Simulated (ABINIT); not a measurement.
## What self-consistency adds to GW gaps

How far do iterated schemes move the gap beyond G0W0, and is the step the same for all crystals?

Gaps and energies not marked as measured are computed: ABINIT 10.8.3, plane waves, norm-conserving files.

The database entry behind the starting cell is an old determination (1928), so it need not match the best structure at ambient conditions.

### Step 1. Method

Loops that did not settle are left out of this table. Each loop was run until the gap settled to 0.01 to 0.02 eV. evGW0 updates the levels in G alone, evGW those in G and W, QSGW levels and orbitals. Where a scheme ran at other bands or cutoff, its change from its own G0W0 step is added to the G0W0 column.

One of the inputs, for NaF (Villiaumite):

```
acell 3*1.0 Angstrom
rprim 
  -0.000000000000 2.320000000000 2.320000000000
  2.320000000000 -0.000000000000 2.320000000000
  2.320000000000 2.320000000000 -0.000000000000
ntypat 2
znucl 11 9
natom 2
typat 1 2
xred 
  0.000000000000 0.000000000000 0.000000000000
  0.500000000000 0.500000000000 0.500000000000
pp_dirpath "pseudos"
pseudos "Na.upf, F.upf"
ecut 38
ngkpt 4 4 4
nshiftk 1
shiftk 0 0 0
kptopt 1
chksymbreak 0
istwfk *1
occopt 1
irdwfk 1
optdriver 4
nband 38
gwcalctyp 0
ecutsigx 38
symsigma 1
nkptgw 1
kptgw 
  0.0000000000 0.0000000000 0.0000000000
bdgw 
  6 12
ecuteps 4.8
irdscr 1
ppmodel 1
indata_prefix "in"
outdata_prefix "out"
tmpdata_prefix "tmp"
```

### Step 2. The crystals

| crystal | space group | atoms | Å³/atom | start | mesh | bands | screening cutoff (eV) |
| --- | --- | --- | --- | --- | --- | --- | --- |
| NaF (Villiaumite) | Fm-3m | 2 | 12.5 | PBEsol | 4×4×4 | 38 | 130.6 |
| SiO2 (Quartz) | P3_121 | 9 | 12.6 | LDA | 3×3×2 | 161 | 130.6 |
| SrAlSiH (P3m1) | P3m1 | 4 | 19.2 | LDA | 3×3×2 | 102 | 130.6 |
| FeAs2 (Lollingite) | Pnnm | 6 | 15.2 | LDA | 2×2×4 | 122 | 106.1 |
| CsCaBr3 (Pm-3m) | Pm-3m | 5 | 37.2 | LDA | 2×2×2 | 246 | 130.6 |
| CsCaF3 (Pm-3m) | Pm-3m | 5 | 18.5 | LDA | 2×2×2 | 81 | 106.1 |
| CsCdCl3 (Pm-3m) | Pm-3m | 5 | 28.1 | LDA | 2×2×2 | 196 | 130.6 |

### Step 3. Gaps on the mesh

In eV.

```csv
crystal,start,G0W0,evGW0,evGW
NaF (Villiaumite),6.18,10.47,11.12,12.31
SiO2 (Quartz),5.80,8.76,9.17,9.83
SrAlSiH (P3m1),0.90,1.45,1.53,1.60
FeAs2 (Lollingite),0.27,0.40,0.36,0.39
CsCaBr3 (Pm-3m),4.08,6.32,6.64,7.22
CsCaF3 (Pm-3m),6.84,10.38,10.90,11.79
CsCdCl3 (Pm-3m),1.51,3.70,3.98,4.55
```

### Step 4. Differences

```
treatment  crystals  mean change from G0W0 (eV)  least   most  mean change (% of the gap)
    evGW0         7                       +0.32  −0.03  +0.66                          +4
     evGW         7                       +0.89  −0.01  +1.84                         +13
```

### Step 5. Outcome

```
crystals           : 7
nearest to G0W0    : evGW0, +0.32 eV on average
farthest from G0W0 : evGW, +0.89 eV on average
```

**Reading.** Against G0W0 the mean changes are +0.32 eV (evGW0) and +0.89 eV (evGW). Updating W usually weakens the screening, since the gap it sees is wider. Relative to its gap, CsCdCl3 (Pm-3m) responds most to evGW: +0.86 eV on 3.70 eV. For evGW0 the change grows with the gap (correlation 0.97). For evGW the change grows with the gap (correlation 0.95). Vertex terms are left out. In the updated screening the q = 0 part is built from Kohn-Sham bands under a rigid shift, the other q from the quasiparticle levels. For CsCaBr3, CsCaF3, CsCdCl3, FeAs2 and SrAlSiH: the many-body steps are scalar-relativistic: spin-orbit coupling is not in them. For FeAs2: with d states at the gap, one-shot GW leans hard on its start. For FeAs2: the runs have no spin polarisation. For a closed low-spin shell that is the natural state; where a d or f shell is open it is a constraint, and the gap is then not the crystal's own.

Wall times in the study that this comes from, which may hold more runs than are used here (ABINIT), on shared hosts:

| run | level | formula | atoms | k-mesh | cutoff | bands | screening cutoff | frequencies | hardware | runs | wall time |
| --- | --- | --- | --- | --- | --- | --- | --- | --- | --- | --- | --- |
| SCF | LDA | various | 5 to 9 | 4×4×4 to 6×6×4 | 30 Ha to 65 Ha | – | – | – | 4 MPI ranks of Arm Neoverse V1 | 4 | 46 s to 21 min each |
| bands | LDA | CsCdCl3; SiO2 | 5 to 9 | – | 36 Ha to 47 Ha | – | – | – | 4 MPI ranks of Arm Neoverse V1 | 2 | 57 s to 3.8 min each |
| states at fixed density | LDA | various | 5 to 9 | 2×2×2 to 3×3×2 | 30 Ha to 65 Ha | 134 to 270 | – | – | 4 MPI ranks of Arm Neoverse V1 | 4 | 2.2 to 3.8 min each |
| screening | LDA | various | 5 to 9 | 2×2×2 to 3×3×2 | 30 Ha to 65 Ha | 122 to 246 | 3.9 Ha to 4.8 Ha | plasmon pole | 4 MPI ranks of Arm Neoverse V1 | 4 | 82 s to 5.5 min each |
| G0W0 self-energy | LDA | various | 5 to 9 | 2×2×2 to 3×3×2 | 30 Ha to 65 Ha | 122 to 246 | 3.9 Ha to 4.8 Ha | plasmon pole | 4 MPI ranks of Arm Neoverse V1 | 4 | 23 to 63 s each |
| evGW0 self-energy, one cycle | LDA | various | 5 to 9 | 2×2×2 to 3×3×2 | 30 Ha to 65 Ha | 122 to 246 | 3.9 Ha to 4.8 Ha | plasmon pole | 4 MPI ranks of Arm Neoverse V1 | 13 | 4.6 to 12 min each |
| screening, one cycle | LDA | various | 5 to 9 | 2×2×2 to 3×3×2 | 30 Ha to 65 Ha | 122 to 246 | 3.9 Ha to 4.8 Ha | plasmon pole | 4 MPI ranks of Arm Neoverse V1 | 22 | 27 s to 3 min each |
| evGW self-energy, one cycle | LDA | various | 5 to 9 | 2×2×2 to 3×3×2 | 30 Ha to 65 Ha | 122 to 246 | 3.9 Ha to 4.8 Ha | plasmon pole | 4 MPI ranks of Arm Neoverse V1 | 11 | 4.6 to 13 min each |
| SCF | LDA | CsCaF3 | 5 | 4×4×4 | 36 Ha | – | – | – | 4 MPI ranks of AMD EPYC 7571 | 1 | 74 s |
| bands | LDA | CsCaF3 | 5 | – | 36 Ha | – | – | – | 4 MPI ranks of AMD EPYC 7571 | 1 | 3.3 min |
| states at fixed density | LDA | CsCaF3 | 5 | 2×2×2 | 36 Ha | 89 | – | – | 4 MPI ranks of AMD EPYC 7571 | 1 | 70 s |
| screening | LDA | CsCaF3 | 5 | 2×2×2 | 36 Ha | 81 | 3.9 Ha | plasmon pole | 4 MPI ranks of AMD EPYC 7571 | 1 | 32 s |
| G0W0 self-energy | LDA | CsCaF3 | 5 | 2×2×2 | 36 Ha | 81 | 3.9 Ha | plasmon pole | 4 MPI ranks of AMD EPYC 7571 | 1 | 24 s |
| evGW0 self-energy, one cycle | LDA | CsCaF3 | 5 | 2×2×2 | 36 Ha | 81 | 3.9 Ha | plasmon pole | 4 MPI ranks of AMD EPYC 7571 | 3 | 79 to 81 s each |
| screening, one cycle | LDA | CsCaF3 | 5 | 2×2×2 | 36 Ha | 81 | 3.9 Ha | plasmon pole | 4 MPI ranks of AMD EPYC 7571 | 6 | 16 to 23 s each |
| evGW self-energy, one cycle | LDA | CsCaF3 | 5 | 2×2×2 | 36 Ha | 81 | 3.9 Ha | plasmon pole | 4 MPI ranks of AMD EPYC 7571 | 3 | 73 to 79 s each |
| SCF | LDA | SrAlSiH | 4 | 6×6×4 | 31 Ha | – | – | – | 4 MPI ranks of Arm Neoverse V2 | 1 | 16 s |
| bands | LDA | SrAlSiH | 4 | – | 31 Ha | – | – | – | 4 MPI ranks of Arm Neoverse V2 | 1 | 31 s |
| states at fixed density | LDA | SrAlSiH | 4 | 3×3×2 | 31 Ha | 112 | – | – | 4 MPI ranks of Arm Neoverse V2 | 1 | 30 s |
| screening | LDA | SrAlSiH | 4 | 3×3×2 | 31 Ha | 102 | 4.8 Ha | plasmon pole | 4 MPI ranks of Arm Neoverse V2 | 1 | 11 s |
| G0W0 self-energy | LDA | SrAlSiH | 4 | 3×3×2 | 31 Ha | 102 | 4.8 Ha | plasmon pole | 4 MPI ranks of Arm Neoverse V2 | 1 | 9.3 s |
| evGW0 self-energy, one cycle | LDA | SrAlSiH | 4 | 3×3×2 | 31 Ha | 102 | 4.8 Ha | plasmon pole | 4 MPI ranks of Arm Neoverse V2 | 4 | 46 s each |
| screening, one cycle | LDA | SrAlSiH | 4 | 3×3×2 | 31 Ha | 102 | 4.8 Ha | plasmon pole | 4 MPI ranks of Arm Neoverse V2 | 4 | 5.8 to 7 s each |
| evGW self-energy, one cycle | LDA | SrAlSiH | 4 | 3×3×2 | 31 Ha | 102 | 4.8 Ha | plasmon pole | 4 MPI ranks of Arm Neoverse V2 | 2 | 46 s each |
| SCF | LDA | SiO2 | 9 | 6×6×4 | 36 Ha | – | – | – | 8 MPI ranks of Arm Neoverse N1 | 1 | 65 s |
| bands | LDA | SiO2 | 9 | – | 36 Ha | – | – | – | 8 MPI ranks of Arm Neoverse N1 | 1 | 63 s |
| states at fixed density | LDA | SiO2 | 9 | 3×3×2 | 36 Ha | 177 | – | – | 6 MPI ranks of Arm Neoverse N1 | 1 | 1.7 min |
| screening | LDA | SiO2 | 9 | 3×3×2 | 36 Ha | 161 | 4.8 Ha | plasmon pole | 8 MPI ranks of Arm Neoverse N1 | 1 | 1.9 min |
| G0W0 self-energy | LDA | SiO2 | 9 | 3×3×2 | 36 Ha | 161 | 4.8 Ha | plasmon pole | 8 MPI ranks of Arm Neoverse N1 | 1 | 24 s |
| evGW0 self-energy, one cycle | LDA | SiO2 | 9 | 3×3×2 | 36 Ha | 161 | 4.8 Ha | plasmon pole | 8 MPI ranks of Arm Neoverse N1 | 3 | 6.8 to 7.3 min each |
| screening, one cycle | LDA | SiO2 | 9 | 3×3×2 | 36 Ha | 161 | 4.8 Ha | plasmon pole | 8 MPI ranks of Arm Neoverse N1 | 6 | 47 to 71 s each |
| evGW self-energy, one cycle | LDA | SiO2 | 9 | 3×3×2 | 36 Ha | 161 | 4.8 Ha | plasmon pole | 8 MPI ranks of Arm Neoverse N1 | 3 | 6.7 min each |
| SCF | PBEsol | NaF | 2 | 8×8×8 | 38 Ha | – | – | – | 4 MPI ranks of Arm Neoverse V2 | 1 | 7.3 s |
| bands | PBEsol | NaF | 2 | – | 38 Ha | – | – | – | 4 MPI ranks of Arm Neoverse V2 | 1 | 5 s |
| states at fixed density | PBEsol | NaF | 2 | 4×4×4 | 38 Ha | 42 | – | – | 4 MPI ranks of Arm Neoverse V2 | 1 | 3.8 s |
| screening | PBEsol | NaF | 2 | 4×4×4 | 38 Ha | 38 | 4.8 Ha | plasmon pole | 4 MPI ranks of Arm Neoverse V2 | 1 | 4.3 s |
| G0W0 self-energy | PBEsol | NaF | 2 | 4×4×4 | 38 Ha | 38 | 4.8 Ha | plasmon pole | 4 MPI ranks of Arm Neoverse V2 | 1 | 2.1 s |
| evGW0 self-energy, one cycle | PBEsol | NaF | 2 | 4×4×4 | 38 Ha | 38 | 4.8 Ha | plasmon pole | 4 MPI ranks of Arm Neoverse V2 | 3 | 13 s each |
| screening, one cycle | PBEsol | NaF | 2 | 4×4×4 | 38 Ha | 38 | 4.8 Ha | plasmon pole | 4 MPI ranks of Arm Neoverse V2 | 8 | 2.1 to 4 s each |
| evGW self-energy, one cycle | PBEsol | NaF | 2 | 4×4×4 | 38 Ha | 38 | 4.8 Ha | plasmon pole | 4 MPI ranks of Arm Neoverse V2 | 4 | 12 to 13 s each |

Each time is that of one step. Some steps read the files of earlier runs, which need not all be listed here.

[Logs are printed without paths, hosts, clocks, repeated set-up lines and the standing remarks that a program may print on its own settings, such as how far it seeks lower states.]

[Left out beforehand: crystals with runaway screening, known faults of the files or negative or very small gaps, and measured values struck by readers.]

[Hosts, paths, dates, database ids (printed as entryN), source tags and the programs' standing remarks are cut or masked in the printed files.]
